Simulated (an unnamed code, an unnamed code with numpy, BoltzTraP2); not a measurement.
# BaO: deformation potentials from strained cells, part 2 of 2

What does a small strain do to the gap and valleys of BaO? The cell was relaxed beforehand at this level; its volume lies 14.0 % under that of the starting entry.

unnamed code; DFT LDA, scalar-relativistic, plane waves, PAW.

So far. Step 5 (Strained cell: uniform, -0.5 %): The pressure is 1.07 GPa. Step 5 (Strained cell: uniform, -0.5 %): The run ends at a pressure of 1.07 GPa.

## Step 8: Strained cell: along z, +0.5 % (continued)

From the run's Fermi level; bands 1 to 16 are filled. Levels at the listed points:

```csv
k1,k2,k3,band 14 (eV),band 15 (eV),band 16 (eV),band 17 (eV),band 18 (eV),band 19 (eV)
0,0,0,-2.229,-1.714,-1.029,1.006,3.558,3.558
0.3333,0.3333,0,-1.592,-1.342,-1.006,1.136,1.593,4.99
0,0,0,-2.229,-1.714,-1.029,1.006,3.558,3.558
```

At this level the gap is 2.01 eV on the k-mesh of the self-consistent run, which can miss the band edges.

## Step 9: Strained cell: along z, -0.5 %

The opposite sign, so that central differences cancel the even orders.

The cell differs from the one that the last finished run ended in (c 5.487 → 5.433 Å).

input.yaml reads:

```yaml
crystal:
  lattice:
    - [4.4483395414, 0.0, 0.0]
    - [-2.2241697707, 3.8523750475, 0.0]
    - [0.0, 0.0, 5.4325017544]
  atoms:
    - { symbol: Ba, position: [0.6666666667, 0.3333333333, 0.4375] }
    - { symbol: Ba, position: [0.3333333333, 0.6666666667, 0.9375] }
    - { symbol: O, position: [0.6666666667, 0.3333333333, 0.9375] }
    - { symbol: O, position: [0.3333333333, 0.6666666667, 0.4375] }
kpoints:
  mp_grid: { grid: [6, 6, 4] }
hamiltonian:
  xc: lda
scf:
  occupations: { method: gaussian, width: 0.01 }
  n_extra_bands: 7
output:
  forces: true
  stress: true
  eigenvalues: true
  eigenstates:
    kpoints: [[0.0, 0.0, 0.0], [0.333333333, 0.333333333, 0.0], [0.0, 0.0, 0.0]]
  write_potential: true
  volumetric_format: npy
```

Started as:

```console
$ dft run input.yaml --threads 2 --pin off --max-ram 5120MiB --backend cpu --events-out ev --progress --plain --runs-dir out
```

Numbers of over 12 decimals in the logs are rounded to 6 here.

Output:

```text
[...]
Crystal: 4 atoms, lattice volume = 93.095 Å³
Basis set: ecut = 420 eV, 1837 PW (Γ)
Bands: 23, of which v1, the nominal top of the filled ones, is band 16 counted from 1 (15 counted from 0)
Symmetry: 24 space group operations
[...]
k-points: 21 of 144
[...]
k-point 0: bands = [... 12 lower, 6.0270, 6.0270, 6.5654, 7.2915, 9.2671, 11.7951, 11.7951, 12.8465, ... 3 higher]
  k-point 1: bands = [... 12 lower, 5.8786, 5.8786, 5.9078, 6.6137, 9.7303, 11.9732, 12.3731, 12.3731, ... 3 higher]
  k-point 2: bands = [... 12 lower, 5.6166, 5.6166, 5.6881, 5.6881, 10.6882, 10.6882, 13.5264, 13.5264, ... 3 higher]
  k-point 20: bands = [... 12 lower, 5.7665, 5.7665, 6.9778, 6.9778, 10.3843, 10.3843, 13.1044, 13.1044, ... 3 higher]
[key lines of the parts left out:]
SCF converged after 6 iterations
Free energy (F): -12675.017365 eV
Fermi energy:    8.279341 eV
P = ⅓ Tr σ = 0.3729 GPa (3.729 kbar)
```

The job ended after 1.7 s (2 threads of Arm Neoverse V2, shared host; peak memory 0.34 GiB; 3.2 s of CPU time).

From the run's Fermi level; bands 1 to 16 are filled. Levels at the listed points:

```csv
k1,k2,k3,band 14 (eV),band 15 (eV),band 16 (eV),band 17 (eV),band 18 (eV),band 19 (eV)
0,0,0,-2.252,-1.714,-0.9878,0.9878,3.516,3.516
0.3333,0.3333,0,-1.56,-1.395,-1.028,1.113,1.544,5.014
0,0,0,-2.252,-1.714,-0.9878,0.9878,3.516,3.516
```

The run ends at a pressure of 0.37 GPa.

## Step 10: Deformation potentials

Levels of different cells share no zero. Differences between bands need none; single edges are taken against the potential at the nuclei.

This step: DFT LDA, scalar-relativistic, plane waves, PAW (unnamed code with numpy post-processing).

This step gave:

```yaml
modulus_for_uniform_scaling_voigt: 68.7 GPa
conduction_volume_potential: 0.321 eV, from the electrostatic potential at the nuclei
valence_volume_potential: -0.152 eV, from the electrostatic potential at the nuclei
longitudinal_constants: 83, 83, 130 GPa, along x, y and z of the run's Cartesian frame, ions relaxed
effective_acoustic_potentials: 1.08, 3.44 eV, electrons and holes, as the scattering model takes them: the volume part, with a shear part where a uniaxial potential or b and d were obtained; below cubic symmetry the r.m.s. over the strain directions that were run, each counted once
bulk_modulus: 68.5 GPa
volume_deformation_potential_of_the_gap: 0.473 eV, dE_gap/dlnV
pressure_coefficient_of_the_gap: -2.2 meV/GPa
```

Central differences at +-0.005; hydro per unit volume strain; mean over a degenerate set; potential at the nuclei: smooth potential under a Gaussian of 0.2 Å, mean over atoms; neither reference gives absolute potentials. Deformation, by row:

```csv
strain,band,point,kx (Å⁻¹),ky (Å⁻¹),kz (Å⁻¹),"dE/d(strain), from the electrostatic potential at the nuclei (eV)",the same from the deepest semicore band (eV),lowest branch less the mean (eV),highest branch less the mean (eV)
hydro,conduction,Γ,0,0,0,0.321,-,-,-
hydro,conduction,K,-0.942,0,0,3.326,-,-,-
hydro,valence,Γ,0,0,0,-0.152,-,-,-
xx,conduction,Γ,0,0,0,-0.264,-,-,-
xx,conduction,K,-0.942,0,0,4.005,-,-,-
xx,valence,Γ,0,0,0,1.991,-,-,-
zz,conduction,Γ,0,0,0,1.505,-,-,-
zz,conduction,K,-0.942,0,0,1.977,-,-,-
zz,valence,Γ,0,0,0,-4.433,-,-,-
```

One per cent more volume, by uniform scaling, moves the gap of 2.01 eV by +5 meV.

## Step 11: Outcome

```yaml
modulus_for_uniform_scaling_voigt: 68.7 GPa
conduction_volume_potential: 0.321 eV, from the electrostatic potential at the nuclei
valence_volume_potential: -0.152 eV, from the electrostatic potential at the nuclei
longitudinal_constants: 83, 83, 130 GPa, along x, y and z of the run's Cartesian frame, ions relaxed
effective_acoustic_potentials: 1.08, 3.44 eV, electrons and holes, as the scattering model takes them: the volume part, with a shear part where a uniaxial potential or b and d were obtained; below cubic symmetry the r.m.s. over the strain directions that were run, each counted once
bulk_modulus: 68.5 GPa
volume_deformation_potential_of_the_gap: 0.473 eV, dE_gap/dlnV
pressure_coefficient_of_the_gap: -2.2 meV/GPa
```

The gap changes by 0.47 eV per unit of uniform volume strain, and by -2 meV per GPa of hydrostatic pressure. Uniform shrinking of the cell narrows the gap. Pressure strains the axes unevenly, so the pressure coefficient follows from the strain along each axis and is not the volume potential over the bulk modulus. Differences between bands need no reference. Shifts of a single edge depend on the reference, and the one used here is not absolute. The order of the valleys is fragile: by their volume potentials in LDA the K valley drops below the Γ valley at a volume change of about -4.2 %. Spin–orbit coupling is left out, which can shift and split bands of the heavier elements. Heavy hole masses rest on level differences of a few meV, which the changing plane-wave count disturbs at this cutoff; they can be off by a quarter. Below cubic symmetry pressure strains the axes unequally, so the pressure coefficient is built from the potentials along the axes and differs from −a/B.

[Launcher and loader lines and one remark on files are left out of these logs.]

[Logs are printed without paths, hosts, clocks, repeated set-up lines and the standing remarks that a program may print on its own settings, such as how far it seeks lower states.]

[Hosts, paths, dates, database ids (printed as entryN), source tags and the programs' standing remarks are cut or masked in the printed files.]
